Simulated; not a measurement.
## How well the gap of SiC (P6_3mc) can be computed

Wanted: the gap of SiC (P6_3mc) by functionals, hybrids and G0W0, carried to the basis limit, with what remains uncertain.

Program: an electronic-structure code. Level of theory: density functionals, hybrids, G0W0, plane waves, PAW. Results are calculated unless marked as measured.

**The experiments to reproduce.**

- Gap 3.33 eV: band gap at cryogenic temperature; bulk crystal (literature value) (quoted in “Silicon carbide diodes for neutron detection”, 2020, arxiv:2009.14696).

**1. Starting point**

The structure is hexagonal, space group P6_3mc (No. 186). The conventional cell has a = 3.074 Å, b = 3.074 Å, c = 5.045 Å, α = 90.00°, β = 90.00°, γ = 120.00°. Nearest to Si lie 4 C at 1.88 to 1.90 Å. Nearest to C lie 4 Si at 1.88 to 1.90 Å. Farther neighbours are not listed.

Structure file:

```cif
data_structure
_symmetry_space_group_name_H-M 'P6_3mc'
_symmetry_Int_Tables_number 186
_cell_length_a 3.0735
_cell_length_b 3.0735
_cell_length_c 5.0452
_cell_angle_alpha 90.000
_cell_angle_beta 90.000
_cell_angle_gamma 120.000
_cell_volume 41.27
loop_
_atom_site_label
_atom_site_type_symbol
_atom_site_symmetry_multiplicity
_atom_site_Wyckoff_symbol
_atom_site_fract_x
_atom_site_fract_y
_atom_site_fract_z
_atom_site_occupancy
Si1 Si 2 b 0.33333 0.66667 0.49960 1
C1 C 2 b 0.33333 0.66667 0.87540 1
```

The cell and positions are those that the Materials Project relaxed with its own functionals (PBE, PBE+U or r2SCAN), kept fixed.

**2. PBE bands**

Levels along a band path, at the cheap level, show where the edges lie and whether the meshes to come will hold them.

This step: DFT, PBE, plane waves, PAW; PAW set soft_1.

input.yaml

```yaml
crystal:
  lattice:
    - [3.0735139282, 0.0, 0.0]
    - [-1.5367569641, 2.6617411407, 0.0]
    - [0.0, 0.0, 5.04524771]
  atoms:
    - { symbol: Si, position: [0.33333333, 0.66666667, 0.4996024] }
    - { symbol: Si, position: [0.66666667, 0.33333333, 0.9996024] }
    - { symbol: C, position: [0.33333333, 0.66666667, 0.8753976] }
    - { symbol: C, position: [0.66666667, 0.33333333, 0.3753976] }
kpoints:
  mp_grid: { grid: [12, 12, 6] }
  band_path:
    path:
      - [[0.0, 0.0, 0.0], [0.5, 0.0, 0.0], [0.33333333, 0.33333333, 0.0], [0.0, 0.0, 0.0], [0.0, 0.0, 0.5], [0.5, 0.0, 0.5], [0.33333333, 0.33333333, 0.5], [0.0, 0.0, 0.5]]
      - [[0.5, 0.0, 0.5], [0.5, 0.0, 0.0]]
      - [[0.33333333, 0.33333333, 0.5], [0.33333333, 0.33333333, 0.0]]
    npoints: 10
hamiltonian:
  xc: pbe
  pseudopotentials: { kind: paw, paw: { folder: soft_1 } }
scf:
  occupations: { method: fermi_dirac, width: 0.02 }
  n_extra_bands: 5
output:
  eigenvalues: true
  write_density: true
  write_potential: true
  elf: true
  volumetric_format: npy
```

Started as:

```sh
$ dft run input.yaml --threads 3 --pin off --max-ram 92160MiB --backend cuda --events-out ev --progress --plain --runs-dir out --devices 1 --max-vram 13GiB
```

Numbers of over 12 decimals in the logs are rounded to 6 here.

The program printed:

```text
scf.n_extra_bands = 5 over 8 filled bands (N_el = 16.0): the run solves 13 bands
GPUs: using 1 of 1 available (devices: 1).
Engine: dft, x86_64-unknown-linux-gnu
Pseudopotentials: kind: paw
Pseudopotential: Si, paw, valence charge 4, recommended cutoff 420 eV (normal), soft_1/Si.paw
Pseudopotential: C, paw, valence charge 4, recommended cutoff 420 eV (normal), soft_1/C.paw
Functional definition: PBE
  parameter kappa = 0.804
  parameter beta = 0.066725
  exchange = pbe_x(kappa = kappa, mu = beta*pi^2/3)
  correlation = pbe_c(beta = beta)
device memory: the entry about to start is reckoned to put 1.8 GiB on a device that reports 56.7 GiB free (of which the cap on the GPU budget leaves the run 13.0 GiB)
GPU FFT provider: cuFFT
GPU libraries: cuBLAS 13.8.2, cuFFT 12.4.0, cuSOLVER 12.3.4
Crystal: 4 atoms, lattice volume = 41.275 Å³
Basis set: ecut = 420 eV, 785 PW (Γ)
Bands: 13, of which v1, the nominal top of the filled ones, is band 8 counted from 1 (7 counted from 0)
Symmetry: 12 space group operations
Space group: P63mc (ITA 186), of the structure as read, at distance tolerance 3.5e-5 Å
k-points: 76 of 864 (time reversal used)
Non-local potential: Si, projectors of the file, l = 0: 2, l = 1: 2, l = 2: 1
Non-local potential: C, projectors of the file, l = 0: 2, l = 1: 2, l = 2: 1
PAW form: soft (Blöchl's): semilocal exchange-correlation on the pseudo side does not see the compensation charge
PAW one-centre angular grid: Si, 110 points (default); XC on 64 Gauss nodes
PAW one-centre angular grid: C, 110 points (default); XC on 64 Gauss nodes
Initial density: superposition of atomic densities (chi_scale 0.1, normalization cell, long waves kept (reshape's long-wave potential 0.00 eV rms))
Initial wavefunctions: pseudopotential atomic-orbital guess
GPU buffer pool allocated for 20736 grid points (all kernels)
GPU transforms: local potential and band sums: pruned to the plane-wave sphere, on 24×24×36
Functional: x = pbe(κ = 0.804, μ = 0.219515), c = pbe(β = 0.066725)
SCF iter   1: F=—  HF=-1777.334411 eV  |F-HF|=—  |Δ(HF+E_count)|=         —  Δρ=1.39e-1  dr2=9.74e0  ethr=3.10e-3  ⟨swp⟩=6.2  Hψ=7021  notcnv=0
preconditioner: auto → none  [insulator: Δε(μ)=4.365 eV  Ē_g=13.308 eV  σ=0.020 eV  W_gap=1.00  n_scr=2 (ndim 8)  ℏωp=23.1 eV  f_vac=0.000  D(μ)=0.00/eV (n_scr^D=0)  ε∞_Penn≈4.0]
SCF iter   2: F=—  HF=-1774.456203 eV  |F-HF|=—  |Δ(HF+E_count)|=    2.88e0  Δρ=4.90e-2  dr2=6.05e-1  ethr=3.10e-3  ⟨swp⟩=3.8  Hψ=2991  notcnv=0  defer=76
SCF iter   3: F=—  HF=-1774.309934 eV  |F-HF|=—  |Δ(HF+E_count)|=   1.46e-1  Δρ=1.97e-2  dr2=8.25e-2  ethr=3.10e-3  ⟨swp⟩=2.8  Hψ=2301  notcnv=0  defer=76
SCF iter   4: F=—  HF=-1774.305647 eV  |F-HF|=—  |Δ(HF+E_count)|=   4.29e-3  Δρ=1.43e-3  dr2=6.24e-4  ethr=5.16e-4  ⟨swp⟩=2.0  Hψ=1216  notcnv=0  defer=76
SCF iter   5: F=—  HF=-1774.305813 eV  |F-HF|=—  |Δ(HF+E_count)|=   1.66e-4  Δρ=2.04e-4  dr2=5.98e-6  ethr=3.90e-6  ⟨swp⟩=2.7  Hψ=1539  notcnv=0  defer=76
SCF iter   6: F=—  HF=-1774.305783 eV  |F-HF|=—  |Δ(HF+E_count)|=   2.97e-5  Δρ=3.92e-5  dr2=4.38e-7  ethr=3.74e-8  ⟨swp⟩=2.0  Hψ=1595  notcnv=0  defer=76
SCF iter   7: F=-1774.305783 eV  HF=-1774.305783 eV  |F-HF|=2.41e-9  |Δ(HF+E_count)|=   1.24e-7  Δρ=6.19e-6  dr2=7.94e-9  ethr=6.25e-10  ⟨swp⟩=9.3  Hψ=4966  notcnv=0
SCF 1 converged in 7 iterations: F = -1774.305783 eV  dr2 = 7.94e-9
[...]
device memory: the entry about to start is reckoned to put 1.2 GiB on a device that reports 60.3 GiB free (of which the cap on the GPU budget leaves the run 13.0 GiB)
NSCF: frozen V_eff on 93 k-points, pencils in batches of 32, up to order 60
SCF converged after 7 iterations
Free energy (F): -1774.305783 eV
Harris-Foulkes:  -1774.305783 eV  (|F-HF|=2.41e-9)
Internal energy: -1774.305783 eV  (E = F + TS)
E sigma→0 (E₀):  -1774.305783 eV
Fermi energy:    10.800202 eV
--- Per-component energies (eV) ---
  E_band       = 57.869385
  E_kinetic    = 267.139413
  E_local      = -192.266193  (includes V_loc(G=0)·N_el)
  E_nonlocal   = 90.327848
  E_hartree    = 64.525403
  E_xc         = -211.503298
  E_vxc        = -217.608605  (∫ρ·V_xc dr)
  E_paw        = -1223.283408  (= ΣΔE_a)
  E_vpaw       = -18.774477  (= ΣTr[D̂ρ^β])
  E_aug_tail   = 0.000106  (compensation charges beyond the density's cutoff)
  E_ewald      = -569.245654
  E_smearing   = -0.000000  (= −TS)
  E_closure    = 0.000000  (closes the sum)
  Σ components = -1774.305783   (vs F -1774.305783, Δ=0.00e0)
--- Band table (eV; the first three rows and the last of 76) ---
  k-point 0: bands = [... 4 lower, 8.3443, 9.5493, 9.6621, 9.6621, 14.4798, 15.8674, 16.3429, 16.3429, ... 1 higher]
  k-point 1: bands = [... 4 lower, 8.4203, 8.8120, 9.5592, 9.5592, 14.6055, 16.3882, 16.3882, 16.4106, ... 1 higher]
  k-point 2: bands = [... 4 lower, 8.6355, 8.6355, 9.2904, 9.2904, 14.9765, 16.3205, 16.5907, 16.5907, ... 1 higher]
  k-point 75: bands = [... 4 lower, 4.0102, 4.0102, 7.9214, 7.9214, 14.7408, 14.7408, 15.6818, 15.6818, ... 1 higher]
```

Run time: 4.9 s. Hardware: 1 × NVIDIA H100 80GB HBM3 (shared by 6 runs) with 3 threads of AMD EPYC 7R13 (Zen 3), shared host; peak memory 0.88 GiB.

In the SCF lines HF is the Harris–Foulkes energy and dr2 the Hartree energy of the density residual, in eV; the loop may stop once dr2 is under the threshold and the program's other checks hold. Hψ counts applications of the Hamiltonian.

Numbers from this step:

```
filled bands         : 8
gap                  : 2.274 eV
valence top at       : Γ
conduction bottom at : K
least direct gap     : 3.984 eV
```

The gap is indirect, with the least direct gap 1.71 eV higher.

The electronic bands at the labelled points (eV, zero at the top of the highest nominally filled band; v1 is the highest filled band, c1 the lowest empty one):

```csv
point,v4,v3,v2,v1,c1,c2,c3,c4
Γ,-1.32,-0.11,0.00,0.00,4.82,6.21,6.68,6.68
halfway,-2.96,-2.53,-1.02,-0.61,4.06,5.85,7.25,7.66
M,-5.44,-3.33,-3.29,-1.20,2.79,4.23,6.89,7.14
halfway,-5.40,-4.67,-3.37,-2.55,3.20,5.16,7.68,8.50
K,-6.27,-4.05,-4.05,-3.84,2.27,8.17,8.86,8.86
halfway,-4.15,-2.82,-1.45,-1.25,5.07,5.82,7.01,7.22
Γ,-1.32,-0.11,0.00,0.00,4.82,6.21,6.68,6.68
halfway,-1.15,-1.15,-0.22,-0.22,5.10,6.80,6.80,7.03
A,-0.71,-0.71,-0.71,-0.71,5.91,5.91,7.36,7.36
halfway,-2.96,-2.96,-1.72,-1.72,4.50,4.50,7.37,7.37
L,-2.45,-2.45,-2.34,-2.34,3.29,3.29,5.27,5.27
halfway,-4.25,-4.25,-1.92,-1.92,4.28,4.28,6.36,6.36
H,-5.65,-5.65,-1.74,-1.74,5.08,5.08,6.02,6.02
halfway,-3.02,-3.02,-2.49,-2.49,5.17,5.17,7.55,7.55
A,-0.71,-0.71,-0.71,-0.71,5.91,5.91,7.36,7.36
jump to L,-2.45,-2.45,-2.34,-2.34,3.29,3.29,5.27,5.27
halfway,-4.15,-3.09,-2.34,-1.63,3.11,3.27,6.64,7.04
M,-5.44,-3.33,-3.29,-1.20,2.79,4.23,6.89,7.14
jump to H,-5.65,-5.65,-1.74,-1.74,5.08,5.08,6.02,6.02
halfway,-6.47,-4.52,-2.82,-2.82,3.50,6.58,6.58,7.84
K,-6.27,-4.05,-4.05,-3.84,2.27,8.17,8.86,8.86
```

ELF in the ac plane at fractional y = 0.333, with atoms of Si and C within 0.2 Å of it. It is the smooth field of the valence electrons, not physical close to the nuclei.

Ten even steps from '_' (0.02) to '@' (0.93):
```
%%%%######%%%%##++------::==**%%
%%%%######%%%%##++--::..::==##%%
%%########%%%%##**--::..::++##%%
####******####**++==::::--++**##
************++++==--::::::==++++
==++++++++++==--::::......::--==
--==++++====--::..________....::
::--======--::..____________....
::--------::......__________....
::::----::::::::::::::::::::::::
==--::::----==++++++++++++++++==
**==--::--++########****########
##++----++##%%%%%%########%%%%%%
%%**==--++%%@@@@%%##++++**%%@@@@
%%**====**%%@@@@%%++....==##@@@@
%%**==--++##%%%%##--____..**%%%%
##++----==**%%%%##--____::**%%%%
**==::::--++######**====++######
==::....::==**##%%%%%%%%%%%%##**
--..____..::++##%%@@@@@@@@@@##**
::..______::==**%%@@@@@@@@@@##++
::..____....--++##@@@@@@@@%%**==
::........::--==++**####**++==--
==--------====------------::--==
****++++++**++==::::----::::--++
####****######**--::====::--++##
```
Columns run along a (3.1 Å), rows up along c (5.0 Å). Atoms in or near the plane, at fractional coordinates: Si at (0.67, 0.00), C at (0.67, 0.38).

Valence density in the ac plane at fractional y = 0.333, with atoms of Si and C within 0.2 Å of it. It is the smooth field of the valence electrons, not physical close to the nuclei.

Ten even steps from '_' (0.1 e/Å³) to '@' (1.8 e/Å³):
```
::::::::::::::::..________..::::
::::::::::::::::....______..::::
::::::::::::::::....____....::::
::::::::::::....................
..................__________....
............____________________
______..________________________
________________________________
________________________________
________________________________
____________....................
....____........::::::::::::::..
::..........::----==++++++==--::
::........::--==**##%%%%##**==--
::........::--++##@@@@@@@@%%**==
::........::--++%%@@@@%%@@%%**--
::..____....::==##@@@@@@@@%%++--
..________..::--**%%@@@@@@**==::
..__________..::==**%%%%##++--..
____________..::--==****++--::..
______________..::--======::....
______________..::::------::..__
______________....::::::::......
____________....................
..................__________....
::..........::....________....::
```
Columns run along a (3.1 Å), rows up along c (5.0 Å). Atoms in or near the plane, at fractional coordinates: Si at (0.67, 0.00), C at (0.67, 0.38).

**3. LDA**

Another semilocal functional, at almost no cost, to see the spread among them.

This step: DFT, LDA, plane waves, PAW; PAW set soft_1.

input.yaml

```yaml
crystal:
  lattice:
    - [3.0735139282, 0.0, 0.0]
    - [-1.5367569641, 2.6617411407, 0.0]
    - [0.0, 0.0, 5.04524771]
  atoms:
    - { symbol: Si, position: [0.33333333, 0.66666667, 0.4996024] }
    - { symbol: Si, position: [0.66666667, 0.33333333, 0.9996024] }
    - { symbol: C, position: [0.33333333, 0.66666667, 0.8753976] }
    - { symbol: C, position: [0.66666667, 0.33333333, 0.3753976] }
kpoints:
  mp_grid: { grid: [12, 12, 6] }
  band_path:
    path:
      - [0.0, 0.0, 0.0]
      - [0.5, 0.0, 0.0]
      - [0.33333333, 0.33333333, 0.0]
      - [0.0, 0.0, 0.5]
      - [0.5, 0.0, 0.5]
      - [0.33333333, 0.33333333, 0.5]
    npoints: 1
hamiltonian:
  xc: lda
  pseudopotentials: { kind: paw, paw: { folder: soft_1 }, xc_functional: pbe }
scf:
  occupations: { method: fixed }
  n_extra_bands: 5
output:
  eigenvalues: true
```

The program printed:

```text
[...]
GPUs: using 1 of 1 available (devices: 1).
[...]
GPU FFT provider: cuFFT
GPU libraries: cuBLAS 13.8.2, cuFFT 12.4.0, cuSOLVER 12.3.4
Crystal: 4 atoms, lattice volume = 41.275 Å³
Basis set: ecut = 420 eV, 785 PW (Γ)
Bands: 13, of which v1, the nominal top of the filled ones, is band 8 counted from 1 (7 counted from 0)
Symmetry: 12 space group operations
[...]
--- Band table (eV; the first three rows and the last of 76) ---
  k-point 0: bands = [... 4 lower, 8.1063, 9.3090, 9.4237, 9.4237, 14.1997, 15.6434, 15.9987, 15.9987, ... 1 higher]
  k-point 1: bands = [... 4 lower, 8.1822, 8.5802, 9.3207, 9.3207, 14.3231, 16.0463, 16.0463, 16.1696, ... 1 higher]
  k-point 2: bands = [... 4 lower, 8.3971, 8.3971, 9.0518, 9.0518, 14.6875, 16.0114, 16.2525, 16.2525, ... 1 higher]
  k-point 75: bands = [... 4 lower, 3.7407, 3.7407, 7.6791, 7.6791, 14.4488, 14.4488, 15.3327, 15.3327, ... 1 higher]
[key lines of the parts left out:]
SCF converged after 7 iterations
Free energy (F): -1704.393092 eV
Fermi energy:    9.423711 eV
```

Run time: 7 s. Hardware: 1 × NVIDIA H100 80GB HBM3 (shared by 6 runs) with 3 threads; peak memory 0.81 GiB; 4.8 s of CPU time.

This step gave:

- gap: 2.159 eV
- valence top at: Γ
- conduction bottom at: K
- least direct gap: 3.891 eV

The gap stands −0.11 eV against PBE.

**4. r2SCAN**

The meta-GGA depends on the orbitals through the kinetic-energy density, which usually opens the gap somewhat.

This step: DFT, r2SCAN, plane waves, PAW; PAW set soft_1.

Changes to input.yaml since step 3:

```diff
@@ -22,4 +22,4 @@
 hamiltonian:
-  xc: lda
-  pseudopotentials: { kind: paw, paw: { folder: soft_1 }, xc_functional: pbe }
+  xc: r2scan
+  pseudopotentials: { kind: paw, paw: { folder: soft_1 } }
 scf:
```

The program printed:

```text
[...]
GPUs: using 1 of 1 available (devices: 1).
[...]
GPU FFT provider: cuFFT
GPU libraries: cuBLAS 13.8.2, cuFFT 12.4.0, cuSOLVER 12.3.4
Crystal: 4 atoms, lattice volume = 41.275 Å³
Basis set: ecut = 500 eV, 1099 PW (Γ), exchange–correlation on 96×96×160 points (64 copies of the dense FFT grid, shifted against one another)
[...]
--- Band table (eV; the first three rows and the last of 76) ---
  k-point 0: bands = [... 4 lower, 8.1647, 9.4377, 9.5506, 9.5506, 14.9269, 16.3063, 16.7478, 16.7478, ... 1 higher]
  k-point 1: bands = [... 4 lower, 8.2446, 8.6694, 9.4425, 9.4425, 15.0567, 16.7911, 16.7911, 16.8877, ... 1 higher]
  k-point 2: bands = [... 4 lower, 8.4711, 8.4711, 9.1599, 9.1599, 15.4388, 16.8055, 16.9957, 16.9957, ... 1 higher]
  k-point 75: bands = [... 4 lower, 3.7091, 3.7091, 7.7253, 7.7253, 15.1408, 15.1408, 16.1081, 16.1081, ... 1 higher]
[key lines of the parts left out:]
SCF converged after 7 iterations
Free energy (F): -1782.644316 eV
Fermi energy:    9.550618 eV
```

The job ended after 5.9 s (1 × NVIDIA H100 80GB HBM3 (shared by 6 runs) with 3 threads; peak memory 0.86 GiB; 6 s of CPU time).

This step gave:

```yaml
gap: 2.648 eV
valence_top_at: Γ
conduction_bottom_at: K
least_direct_gap: 4.482 eV
```

The gap stands +0.37 eV against PBE.

**5. HSE06**

The screened hybrid is the usual rung above semilocal functionals: a quarter of exact exchange, cut off beyond a few ångström.

This step: DFT, HSE06, plane waves, PAW; PAW set soft_1.

Changes to input.yaml since step 4:

```diff
@@ -11,3 +11,3 @@
 kpoints:
-  mp_grid: { grid: [12, 12, 6] }
+  mp_grid: { grid: [6, 6, 4] }
   band_path:
@@ -22,3 +22,3 @@
 hamiltonian:
-  xc: r2scan
+  xc: hse06
   pseudopotentials: { kind: paw, paw: { folder: soft_1 } }
```

The program printed:

```text
[...]
GPUs: using 1 of 1 available (devices: 1).
[...]
davidson cushion auto → on  (no smearing: the cushion is to keep the highest requested band from converging to the state above it; pin scf.eigensolver.cushion to override)
[...]
GPU FFT provider: cuFFT
GPU libraries: cuBLAS 13.8.2, cuFFT 12.4.0, cuSOLVER 12.3.4
Crystal: 4 atoms, lattice volume = 41.275 Å³
Basis set: ecut = 420 eV, 785 PW (Γ)
[...]
Fermi energy:    9.076456 eV
[...]
--- Band table (eV; the first three rows and the last of 21) ---
  k-point 0: bands = [... 4 lower, 7.6178, 8.9592, 9.0765, 9.0765, 15.0568, 16.5536, 16.9863, 16.9863, ... 1 higher]
  k-point 1: bands = [... 4 lower, 7.8031, 7.8031, 8.8296, 8.8296, 15.3534, 17.1100, 17.1100, 17.3837, ... 1 higher]
  k-point 2: bands = [... 4 lower, 8.2858, 8.2858, 8.2858, 8.2858, 16.2055, 16.2055, 17.7069, 17.7069, ... 1 higher]
  k-point 20: bands = [... 4 lower, 2.9257, 2.9257, 7.1692, 7.1692, 15.2807, 15.2807, 16.2571, 16.2571, ... 1 higher]
[key lines of the parts left out:]
Free energy (F): -1775.568578 eV
```

It took 13 s on 1 × NVIDIA H100 80GB HBM3 (shared by 6 runs) with 3 threads; peak memory 1.2 GiB; 13 s of CPU time.

Numbers from this step:

```yaml
gap: 3.158 eV
valence_top_at: Γ
conduction_bottom_at: K
least_direct_gap: 5.067 eV
```

The gap stands +0.88 eV against PBE.

**6. PBE0**

PBE0 keeps its quarter of exact exchange at all distances, which suits crystals with ε∞ near 4 best.

This step: DFT, PBE0, plane waves, PAW; PAW set soft_1.

Changes to input.yaml since step 5:

```diff
@@ -22,3 +22,3 @@
 hamiltonian:
-  xc: hse06
+  xc: pbe0
   pseudopotentials: { kind: paw, paw: { folder: soft_1 } }
```

The program printed:

```text
[...]
GPUs: using 1 of 1 available (devices: 1).
[...]
GPU FFT provider: cuFFT
GPU libraries: cuBLAS 13.8.2, cuFFT 12.4.0, cuSOLVER 12.3.4
Crystal: 4 atoms, lattice volume = 41.275 Å³
Basis set: ecut = 420 eV, 785 PW (Γ)
Bands: 13, of which v1, the nominal top of the filled ones, is band 8 counted from 1 (7 counted from 0)
Symmetry: 12 space group operations
[...]
k-points: 21 of 144 (time reversal used)
[...]
Fermi energy:    8.698434 eV
[...]
--- Band table (eV; the first three rows and the last of 21) ---
  k-point 0: bands = [... 4 lower, 7.2360, 8.5857, 8.6984, 8.6984, 15.4209, 16.9238, 17.3601, 17.3601, ... 1 higher]
  k-point 1: bands = [... 4 lower, 7.4216, 7.4216, 8.4505, 8.4505, 15.7188, 17.4841, 17.4841, 17.7571, ... 1 higher]
  k-point 2: bands = [... 4 lower, 7.9053, 7.9053, 7.9053, 7.9053, 16.5742, 16.5742, 18.0829, 18.0829, ... 1 higher]
  k-point 20: bands = [... 4 lower, 2.5001, 2.5001, 6.7885, 6.7885, 15.6455, 15.6455, 16.6423, 16.6423, ... 1 higher]
[key lines of the parts left out:]
Free energy (F): -1776.032594 eV
```

Wall time 17 s (1 × NVIDIA H100 80GB HBM3 (shared by 6 runs) with 3 threads); peak memory 1.2 GiB.

Numbers from this step:

- gap: 3.882 eV
- valence top at: Γ
- conduction bottom at: K
- least direct gap: 5.804 eV

The gap stands +1.61 eV against PBE.

[end of part 1 of 3]

[Paths, hosts, dates, memory and timing lines, banners, echoed tables and standing remarks are left out of the program output.]

[Logs are printed without paths, hosts, clocks, repeated set-up lines and the standing remarks that a program may print on its own settings, such as how far it seeks lower states.]

[Runs of the session that timed out or met a known fault of the program may be left out.]

[Cells called generated may have been cut or substituted from an entry of the Crystallography Open Database or the Materials Project.]

[Hosts, paths, dates, database ids (printed as entryN), source tags and the programs' standing remarks are cut or masked in the printed files.]
